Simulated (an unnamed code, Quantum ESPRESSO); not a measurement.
# NiH (Fm-3m): what goes wrong in a phonon run

Wanted: the program's answer to mistakes in the inputs for NiH (Fm-3m).

Calculated with Quantum ESPRESSO 7.5; DFT PBEsol, scalar-relativistic, plane waves, PseudoDojo norm-conserving pseudopotentials.

## 1. The starting structure

Symmetry: Fm-3m, No. 225, cubic system. Conventional cell: a = 3.665 Å, b = 3.665 Å, c = 3.665 Å, α = 90.00°, β = 90.00°, γ = 90.00°. Nearest to Ni lie 6 H at 1.83 Å. H has 6 Ni at 1.83 Å nearest. Farther neighbours are not listed.

Coordinates:

```
Ni H
1.0
    -1.83267    0.00000    1.83267
     0.00000    1.83267    1.83267
    -1.83267    1.83267    0.00000
Ni H
1 1
Direct
  0.00000 0.00000 0.00000
  0.50000 0.50000 0.50000
```

## 2. Ground state

The response is built on this ground state, so it is converged far tighter than an energy would need. Occupations are smeared.

Input file scf.in:

```
&CONTROL
  calculation = 'scf'
  prefix      = 'x'
  outdir      = './tmp'
  pseudo_dir  = './pseudo'
  tprnfor     = .true.
  tstress     = .true.
/
&SYSTEM
  ibrav       = 2
  celldm(1)   = 6.92647231
  nat         = 2
  ntyp        = 2
  ecutwfc     = 98.0
  occupations = 'smearing'
  smearing    = 'mv'
  degauss     = 0.02
/
&ELECTRONS
  conv_thr         = 1.0d-12
  mixing_beta      = 0.7
  electron_maxstep = 100
/
ATOMIC_SPECIES
 Ni     58.6934  Ni.upf
 H       1.0080  H.upf
ATOMIC_POSITIONS crystal
 Ni     0.000000000   0.000000000   0.000000000
 H      0.500000000   0.500000000   0.500000000
K_POINTS automatic
 16 16 16 0 0 0
```

Command:

```
> OMP_NUM_THREADS=1 mpirun -n 4 pw.x -nk 4 -in scf.in > scf.out
```

The program printed:

```text
[banners, grids, parts of the stress and lines that vanish by symmetry left out]
Program PWSCF v.7.5
     bravais-lattice index     =            2
     lattice parameter (alat)  =       6.9265  a.u.
[...]
kinetic-energy cutoff     =      98.0000  Ry
     charge density cutoff     =     392.0000  Ry
     scf convergence threshold =      1.0E-12
[...]
Exchange-correlation= PBESOL
                           (   1   4  10   8   0   0   0)
[...]
48 Sym. Ops., with inversion, found
[...]
number of k points=   145  Marzari-Vanderbilt smearing, width (Ry)=  0.0200
[...]
End of self-consistent calculation
[...]
the Fermi energy is    17.7773 ev
!    total energy              =    -336.46911322 Ry
[...]
convergence has been achieved in  10 iterations
[...]
atom    1 type  1   force =     0.00000000    0.00000000    0.00000000
     atom    2 type  2   force =     0.00000000    0.00000000    0.00000000
     Total force =     0.000000     Total SCF correction =     0.000000
[...]
total   stress  (Ry/bohr**3)                   (kbar)     P=        0.28
[...]
XML data file, charge density, pseudopotentials, collected wavefunctions

   JOB DONE.
```

Wall time 7.8 s (4 MPI ranks of Arm Neoverse V2, shared host).

Numbers from this step:

* volume per atom: 6.155 Å³
* pressure: 0.02800 GPa

The cell stands at 0.028 GPa, close enough for phonons.

## 3. Zone-centre response

At q = 0 one unit cell holds all displacements; symmetry groups them into irreducible representations that are solved one by one. With smeared occupations no response to a homogeneous field can be asked.

Input file ph.in:

```
phonons
&INPUTPH
  prefix       = 'x'
  outdir       = './tmp'
  fildyn       = 'g.dyn'
  tr2_ph       = 1.0d-18
  alpha_mix(1) = 0.4
  nmix_ph      = 8
/
0.000000000 0.000000000 0.000000000
```

Command:

```
> OMP_NUM_THREADS=1 mpirun -n 4 ph.x -nk 4 -in ph.in > ph.out
```

The program printed:

```text
[banners, grids, parts of the stress and lines that vanish by symmetry left out]
[banner, memory and clock lines left out]
Program PHONON v.7.5

     ./tmp/x.save/

     IMPORTANT: XC functional enforced from input :
     Exchange-correlation= PBESOL
                           (   1   4  10   8   0   0   0)
     Any further DFT definition will be discarded
     Please, verify this is what you really want

     G-vector sticks info

     Reading collected, re-writing distributed wavefunctions in ./tmp/

     Number and degeneracy of irreps per q-point
       N         xq(1)         xq(2)         xq(3)   N irreps
       1   0.000000000   0.000000000   0.000000000       2
        3   3

     Calculation of q =    0.0000000   0.0000000   0.0000000

     phonons

     bravais-lattice index     =            2
     lattice parameter (alat)  =       6.9265  a.u.
     unit-cell volume          =      83.0761 (a.u.)^3
     number of atoms/cell      =            2
     number of atomic types    =            2
     kinetic-energy cut-off    =      98.0000  Ry
     charge density cut-off    =     392.0000  Ry
     convergence threshold     =      1.0E-18
     beta                      =       0.4000
     number of iterations used =            8
     Exchange-correlation= PBESOL
                           (   1   4  10   8   0   0   0)

     celldm(1)=    6.92647  celldm(2)=    0.00000  celldm(3)=    0.00000
     celldm(4)=    0.00000  celldm(5)=    0.00000  celldm(6)=    0.00000

     crystal axes: (cart. coord. in units of alat)
               a(1) = ( -0.5000  0.0000  0.5000 )
               a(2) = (  0.0000  0.5000  0.5000 )
               a(3) = ( -0.5000  0.5000  0.0000 )

     reciprocal axes: (cart. coord. in units 2 pi/alat)
               b(1) = ( -1.0000 -1.0000  1.0000 )
               b(2) = (  1.0000  1.0000  1.0000 )
               b(3) = ( -1.0000  1.0000 -1.0000 )

     Atoms inside the unit cell:

     Cartesian axes

     site n.  atom      mass           positions (alat units)
        1  Ni     58.6934   tau(    1) = (    0.00000    0.00000    0.00000  )
        2  H       1.0080   tau(    2) = (   -0.50000    0.50000    0.50000  )

     Computing dynamical matrix for
                    q = (   0.0000000   0.0000000   0.0000000 )

     49 Sym.Ops. (with q -> -q+G )

     G cutoff =  476.3767  (  10969 G-vectors)     FFT grid: ( 32, 32, 32)

     number of k points=   145  Marzari-Vanderbilt smearing, width (Ry)=  0.0200

     PseudoPot. # 1 for Ni read from file:
     ./pseudo/Ni.upf
     Pseudo is Norm-conserving + core correction, Zval = 18.0
     Using radial grid of 1356 points,  6 beta functions with:
                l(1) =   0
                l(2) =   0
                l(3) =   1
                l(4) =   1
                l(5) =   2
                l(6) =   2

     PseudoPot. # 2 for H  read from file:
     ./pseudo/H.upf
     Pseudo is Norm-conserving, Zval =  1.0
     Using radial grid of 1180 points,  3 beta functions with:
                l(1) =   0
                l(2) =   0
                l(3) =   1

     Mode symmetry, O_h (m-3m)  point group:

     Atomic displacements:
     There are    2 irreducible representations

     Representation     1      3 modes -  To be done

     Representation     2      3 modes -  To be done

     Alpha used in Ewald sum =   2.8000

     Representation #   1 modes #   1   2   3

     Self-consistent Calculation
      thresh= 1.000E-02 alpha_mix =  0.400 |ddv_scf|^2 =  1.250E-08
      thresh= 1.118E-05 alpha_mix =  0.400 |ddv_scf|^2 =  2.894E-09
      thresh= 5.379E-06 alpha_mix =  0.400 |ddv_scf|^2 =  4.054E-11
      thresh= 6.367E-07 alpha_mix =  0.400 |ddv_scf|^2 =  5.460E-13
      thresh= 7.389E-08 alpha_mix =  0.400 |ddv_scf|^2 =  8.293E-14
      thresh= 2.880E-08 alpha_mix =  0.400 |ddv_scf|^2 =  1.870E-15
      thresh= 4.324E-09 alpha_mix =  0.400 |ddv_scf|^2 =  2.612E-18
      thresh= 1.616E-10 alpha_mix =  0.400 |ddv_scf|^2 =  6.590E-19

     End of self-consistent calculation

     Convergence has been achieved

     Representation #   2 modes #   4   5   6

     Self-consistent Calculation
      thresh= 1.000E-02 alpha_mix =  0.400 |ddv_scf|^2 =  3.150E-05
      thresh= 5.612E-04 alpha_mix =  0.400 |ddv_scf|^2 =  4.409E-06
      thresh= 2.100E-04 alpha_mix =  0.400 |ddv_scf|^2 =  7.626E-09
      thresh= 8.733E-06 alpha_mix =  0.400 |ddv_scf|^2 =  1.772E-10
      thresh= 1.331E-06 alpha_mix =  0.400 |ddv_scf|^2 =  2.641E-11
      thresh= 5.139E-07 alpha_mix =  0.400 |ddv_scf|^2 =  4.201E-13
      thresh= 6.481E-08 alpha_mix =  0.400 |ddv_scf|^2 =  1.287E-15
      thresh= 3.588E-09 alpha_mix =  0.400 |ddv_scf|^2 =  3.240E-16
      thresh= 1.800E-09 alpha_mix =  0.400 |ddv_scf|^2 =  1.835E-19

     End of self-consistent calculation

     Convergence has been achieved

     Number of q in the star =    1
     List of q in the star:
          1   0.000000000   0.000000000   0.000000000

     Diagonalizing the dynamical matrix

     q = (    0.000000000   0.000000000   0.000000000 )

 **************************************************************************
     freq (    1) =      -0.686571 [THz] =     -22.901548 [cm-1]
     freq (    2) =      -0.686571 [THz] =     -22.901548 [cm-1]
     freq (    3) =      -0.686571 [THz] =     -22.901548 [cm-1]
     freq (    4) =      17.819399 [THz] =     594.391186 [cm-1]
     freq (    5) =      17.819399 [THz] =     594.391186 [cm-1]
     freq (    6) =      17.819399 [THz] =     594.391186 [cm-1]
 **************************************************************************

     Mode symmetry, O_h (m-3m)  point group:

     freq (   1-   3) =        -22.9  [cm-1]   --> T_1u G_15  G_4- I
     freq (   4-   6) =        594.4  [cm-1]   --> T_1u G_15  G_4- I
```

Wall time 1.8 min (4 MPI ranks); 7.1 min of CPU time.

Numbers from this step:

```yaml
largest_acoustic_frequency_at_the_zone_centre_before_the_sum_rule: -22.9 cm⁻¹
highest_optical_zone_centre_mode_no_lo_to_term: 594.4 cm⁻¹
lowest_optical_zone_centre_mode: 594.4 cm⁻¹
```

The acoustic modes at Γ come out as far as 22.9 cm⁻¹ from zero, where they should vanish, a sizeable error of basis and grid or of the response kernel of this functional.

## 4. Self-consistent run for the response: a ground state far from converged

Changes to scf.in since step 2:

```diff
@@ -19,5 +19,5 @@
 &ELECTRONS
-  conv_thr         = 1.0d-12
+  conv_thr         = 0.001
   mixing_beta      = 0.7
-  electron_maxstep = 100
+  electron_maxstep = 60
 /
```

Command:

```
> OMP_NUM_THREADS=1 mpirun -n 4 pw.x -nk 4 -in scf.in > scf.out
```

The program printed:

```text
[banners, grids, parts of the stress and lines that vanish by symmetry left out]
[banner, memory and clock lines left out]
Program PWSCF v.7.5

[...]
kinetic-energy cutoff     =      98.0000  Ry
     charge density cutoff     =     392.0000  Ry
     scf convergence threshold =      1.0E-03
[...]
Exchange-correlation= PBESOL
                           (   1   4  10   8   0   0   0)
[...]
48 Sym. Ops., with inversion, found
[...]
number of k points=   145  Marzari-Vanderbilt smearing, width (Ry)=  0.0200
[...]
End of self-consistent calculation
[...]
the Fermi energy is    17.6932 ev
!    total energy              =    -336.46888897 Ry
[...]
convergence has been achieved in   3 iterations
[...]
atom    1 type  1   force =     0.00000000    0.00000000   -0.00000000
     atom    2 type  2   force =    -0.00000000   -0.00000000    0.00000000
     Total force =     0.000000     Total SCF correction =     0.000000
[...]
total   stress  (Ry/bohr**3)                   (kbar)     P=      139.76
[...]
XML data file, charge density, pseudopotentials, collected wavefunctions
```

Run time: 3.9 s. Hardware: 4 MPI ranks; 15 s of CPU time.

The run ended normally, but on settings that are not sound.

The fault: a ground state far from converged; the pressure is 13.98 GPa against 0.02800 GPa in the sound run.

Errors of the wavefunctions pass into the response; the ground state has to be converged as tightly as in the sound run.

## 5. Linear response at Γ: a ground state far from converged

The response is run on the faulty ground state of the step before.

It starts from a fresh copy of the ground state of step 4.

Input file ph.in:

```
phonons
&INPUTPH
  prefix       = 'x'
  outdir       = './tmp'
  fildyn       = 'b.dyn'
  tr2_ph       = 1.0d-18
  alpha_mix(1) = 0.4
  nmix_ph      = 8
  niter_ph     = 50
/
0.000000000 0.000000000 0.000000000
```

Command:

```
> OMP_NUM_THREADS=1 mpirun -n 4 ph.x -nk 4 -in ph.in > ph.out
```

The program printed:

```text
[banners, grids, parts of the stress and lines that vanish by symmetry left out]
[banner, memory and clock lines left out]
Program PHONON v.7.5

     ./tmp/x.save/

     IMPORTANT: XC functional enforced from input :
     Exchange-correlation= PBESOL
                           (   1   4  10   8   0   0   0)
     Any further DFT definition will be discarded
     Please, verify this is what you really want

     G-vector sticks info

     Reading collected, re-writing distributed wavefunctions in ./tmp/

     Number and degeneracy of irreps per q-point
       N         xq(1)         xq(2)         xq(3)   N irreps
       1   0.000000000   0.000000000   0.000000000       2
        3   3

     Calculation of q =    0.0000000   0.0000000   0.0000000

     phonons

     bravais-lattice index     =            2
     lattice parameter (alat)  =       6.9265  a.u.
     unit-cell volume          =      83.0761 (a.u.)^3
     number of atoms/cell      =            2
     number of atomic types    =            2
     kinetic-energy cut-off    =      98.0000  Ry
     charge density cut-off    =     392.0000  Ry
     convergence threshold     =      1.0E-18
     beta                      =       0.4000
     number of iterations used =            8
     Exchange-correlation= PBESOL
                           (   1   4  10   8   0   0   0)

     celldm(1)=    6.92647  celldm(2)=    0.00000  celldm(3)=    0.00000
     celldm(4)=    0.00000  celldm(5)=    0.00000  celldm(6)=    0.00000

     crystal axes: (cart. coord. in units of alat)
               a(1) = ( -0.5000  0.0000  0.5000 )
               a(2) = (  0.0000  0.5000  0.5000 )
               a(3) = ( -0.5000  0.5000  0.0000 )

     reciprocal axes: (cart. coord. in units 2 pi/alat)
               b(1) = ( -1.0000 -1.0000  1.0000 )
               b(2) = (  1.0000  1.0000  1.0000 )
               b(3) = ( -1.0000  1.0000 -1.0000 )

     Atoms inside the unit cell:

     Cartesian axes

     site n.  atom      mass           positions (alat units)
        1  Ni     58.6934   tau(    1) = (    0.00000    0.00000    0.00000  )
        2  H       1.0080   tau(    2) = (   -0.50000    0.50000    0.50000  )

     Computing dynamical matrix for
                    q = (   0.0000000   0.0000000   0.0000000 )

     49 Sym.Ops. (with q -> -q+G )

     G cutoff =  476.3767  (  10969 G-vectors)     FFT grid: ( 32, 32, 32)

     number of k points=   145  Marzari-Vanderbilt smearing, width (Ry)=  0.0200

     PseudoPot. # 1 for Ni read from file:
     ./pseudo/Ni.upf
     Pseudo is Norm-conserving + core correction, Zval = 18.0
     Using radial grid of 1356 points,  6 beta functions with:
                l(1) =   0
                l(2) =   0
                l(3) =   1
                l(4) =   1
                l(5) =   2
                l(6) =   2

     PseudoPot. # 2 for H  read from file:
     ./pseudo/H.upf
     Pseudo is Norm-conserving, Zval =  1.0
     Using radial grid of 1180 points,  3 beta functions with:
                l(1) =   0
                l(2) =   0
                l(3) =   1

     Mode symmetry, O_h (m-3m)  point group:

     Atomic displacements:
     There are    2 irreducible representations

     Representation     1      3 modes -  To be done

     Representation     2      3 modes -  To be done

     Alpha used in Ewald sum =   2.8000

     Representation #   1 modes #   1   2   3

     Self-consistent Calculation
      thresh= 1.000E-02 alpha_mix =  0.400 |ddv_scf|^2 =  1.235E-08
      thresh= 1.111E-05 alpha_mix =  0.400 |ddv_scf|^2 =  2.865E-09
      thresh= 5.352E-06 alpha_mix =  0.400 |ddv_scf|^2 =  4.027E-11
      thresh= 6.346E-07 alpha_mix =  0.400 |ddv_scf|^2 =  5.414E-13
      thresh= 7.358E-08 alpha_mix =  0.400 |ddv_scf|^2 =  8.069E-14
      thresh= 2.841E-08 alpha_mix =  0.400 |ddv_scf|^2 =  1.828E-15
      thresh= 4.275E-09 alpha_mix =  0.400 |ddv_scf|^2 =  2.516E-18
      thresh= 1.586E-10 alpha_mix =  0.400 |ddv_scf|^2 =  6.472E-19

     End of self-consistent calculation

     Convergence has been achieved

     Representation #   2 modes #   4   5   6

     Self-consistent Calculation
      thresh= 1.000E-02 alpha_mix =  0.400 |ddv_scf|^2 =  3.140E-05
      thresh= 5.603E-04 alpha_mix =  0.400 |ddv_scf|^2 =  4.414E-06
      thresh= 2.101E-04 alpha_mix =  0.400 |ddv_scf|^2 =  7.544E-09
      thresh= 8.686E-06 alpha_mix =  0.400 |ddv_scf|^2 =  1.756E-10
      thresh= 1.325E-06 alpha_mix =  0.400 |ddv_scf|^2 =  2.600E-11
      thresh= 5.099E-07 alpha_mix =  0.400 |ddv_scf|^2 =  4.076E-13
      thresh= 6.385E-08 alpha_mix =  0.400 |ddv_scf|^2 =  1.280E-15
      thresh= 3.577E-09 alpha_mix =  0.400 |ddv_scf|^2 =  3.148E-16
      thresh= 1.774E-09 alpha_mix =  0.400 |ddv_scf|^2 =  1.799E-19

     End of self-consistent calculation

     Convergence has been achieved

     Number of q in the star =    1
     List of q in the star:
          1   0.000000000   0.000000000   0.000000000

     Diagonalizing the dynamical matrix

     q = (    0.000000000   0.000000000   0.000000000 )

 **************************************************************************
     freq (    1) =      15.805304 [THz] =     527.208201 [cm-1]
     freq (    2) =      15.805304 [THz] =     527.208201 [cm-1]
     freq (    3) =      15.805304 [THz] =     527.208201 [cm-1]
     freq (    4) =      18.527771 [THz] =     618.019911 [cm-1]
     freq (    5) =      18.527771 [THz] =     618.019911 [cm-1]
     freq (    6) =      18.527771 [THz] =     618.019911 [cm-1]
 **************************************************************************

     Mode symmetry, O_h (m-3m)  point group:

     freq (   1-   3) =        527.2  [cm-1]   --> T_1u G_15  G_4- I
     freq (   4-   6) =        618.0  [cm-1]   --> T_1u G_15  G_4- I
```

The job ended after 1.8 min (4 MPI ranks).

The program raised no error, yet the settings are not those of a careful run.

The fault: a ground state far from converged; the modes run from 527 to 618 cm⁻¹, where the sound run has -23 to 594 cm⁻¹.

Errors of the wavefunctions pass into the response; the ground state has to be converged as tightly as in the sound run.

## 6. Linear response at Γ: electron-phonon sums without their files

A fault is put into the input on purpose.

It starts from a fresh copy of the ground state of step 2.

Input file ph.in:

```
phonons
&INPUTPH
  prefix          = 'x'
  outdir          = './tmp'
  fildyn          = 'b.dyn'
  tr2_ph          = 1.0d-18
  alpha_mix(1)    = 0.4
  nmix_ph         = 8
  electron_phonon = 'interpolated'
/
0.000000000 0.000000000 0.000000000
```

The program printed:

```text
[banner, memory and clock lines left out]
Program PHONON v.7.5

     ./tmp/x.save/

     IMPORTANT: XC functional enforced from input :
     Exchange-correlation= PBESOL
                           (   1   4  10   8   0   0   0)
     Any further DFT definition will be discarded
     Please, verify this is what you really want

     G-vector sticks info

     Reading collected, re-writing distributed wavefunctions in ./tmp/

 %%%%%%%%%%%%%%%%%%%%%%%%%%%%%%%%%%%%%%%%%%%%%%%%%%%%%%%%%%%%%%%%%%%%%%%%%%%%%%
     Error in routine phq_readin (1):
     El-ph needs a DeltaVscf file
 %%%%%%%%%%%%%%%%%%%%%%%%%%%%%%%%%%%%%%%%%%%%%%%%%%%%%%%%%%%%%%%%%%%%%%%%%%%%%%

     stopping ...
[abort message of the MPI launcher left out]
[abort message of the MPI launcher left out]
```

Wall time 0.72 s (4 MPI ranks).

The program refused the input: “Error in routine phq_readin (1)”.

The fault: electron-phonon sums without their files.

The sums need a metal and the stored change of the potential (fildvscf).

## 7. Summary of results

```
A ground state far from converged (pw.x)        : ran to the end; the pressure is 13.98 GPa against 0.02800 GPa in the sound run
A ground state far from converged (ph.x)        : ran to the end; the modes run from 527 to 618 cm⁻¹, where the sound run has -23 to 594 cm⁻¹
Electron-phonon sums without their files (ph.x) : refused: Error in routine phq_readin (1)
```

What this shows: An error message ends the chain for electron-phonon sums without their files. It runs on without an error for a ground state far from converged; there the results, not the exit status, have to be read.

[Host names and launcher messages were left out of these logs when they were recorded.]

[Logs are printed without paths, hosts, clocks, repeated set-up lines and the standing remarks that a program may print on its own settings, such as how far it seeks lower states.]

[Hosts, paths, dates, database ids (printed as entryN), source tags and the programs' standing remarks are cut or masked in the printed files.]
